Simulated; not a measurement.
## GaAs (F-43m): optical mode 1 T2, doublet against strain, fitted and tested on a withheld row

System: GaAs (F-43m), 1 Ga and 1 As in the cell. From the study “GaAs (F-43m): modes against biaxial strain in the (111) plane”.

Method: DFT PBE, scalar-relativistic, plane waves, PAW; PAW set soft_1. Settings shared by all rows: cutoff 420 eV, 12×12×12 k-mesh. These are harmonic frequencies at zero temperature: anharmonic shifts, linewidths and thermal expansion are left out. Only the zone centre was solved, so an instability at another wavevector cannot show here.

Optical modes are counted from below at rest and tracked from member to member by their patterns, and modes that stay within 0.3 cm⁻¹ of each other stand once; labels, where given, are those at rest; the edges not held and the atoms are relaxed in each cell.

Results; the value marked ? is withheld:

```tsv
strain (%)	optical mode 1 T2, doublet (cm⁻¹)
-4	274.97
-3	269.73
-2	?
-1	258.15
0	251.90
1	244.79
2	238.23
3	231.47
4	224.49
```

Fit the rows given and predict the optical mode 1 T2, doublet at strain = -2 %.

**Law.** A mode that keeps its pattern shifts smoothly with strain, linearly at first; a cubic holds the slope and its change. In symbols, ω = c0 + c1 x + c2 x² + c3 x³, x in %, with optical mode 1 T2, doublet in cm⁻¹.

**Fit.** Least squares on 8 rows gives c0 = 251.703, c1 = -6.553, c2 = -0.12343 and c3 = 0.015824.

```tsv
strain (%)	computed	fit	computed − fit
-4	274.97	274.927	0.043
-3	269.73	269.824	-0.094
-1	258.15	258.117	0.033
0	251.90	251.703	0.197
1	244.79	245.042	-0.252
2	238.23	238.230	0.000
3	231.47	231.360	0.110
4	224.49	224.529	-0.039
```

At zero strain the mode shifts by -6.55 cm⁻¹, or -2.6 %, for each percent of strain.

**Prediction.** At strain = -2 % the law predicts 264.189 cm⁻¹. The computed value is 264.11 cm⁻¹, 0.079 below the prediction (under 0.1 % of it). The row lies between fitted rows, so this is an interpolation. The miss is smaller than the rms residual of the fit, 0.126.

Wall times in the study that this comes from, which may hold more runs than are used here (PBE, GaAs, 2 atoms, k-mesh 12×12×12, cutoff 420 eV), all on 4 threads of Arm Neoverse V1, shared host:

| run | runs | wall time |
| --- | --- | --- |
| cell relaxation | 10 | 4.5 to 21 s each |
| DFPT phonons | 9 | 14 to 40 s each |

[Logs are printed without paths, hosts, clocks, repeated set-up lines and the standing remarks that a program may print on its own settings, such as how far it seeks lower states.]

[Hosts, paths, dates, database ids (printed as entryN), source tags and the programs' standing remarks are cut or masked in the printed files.]
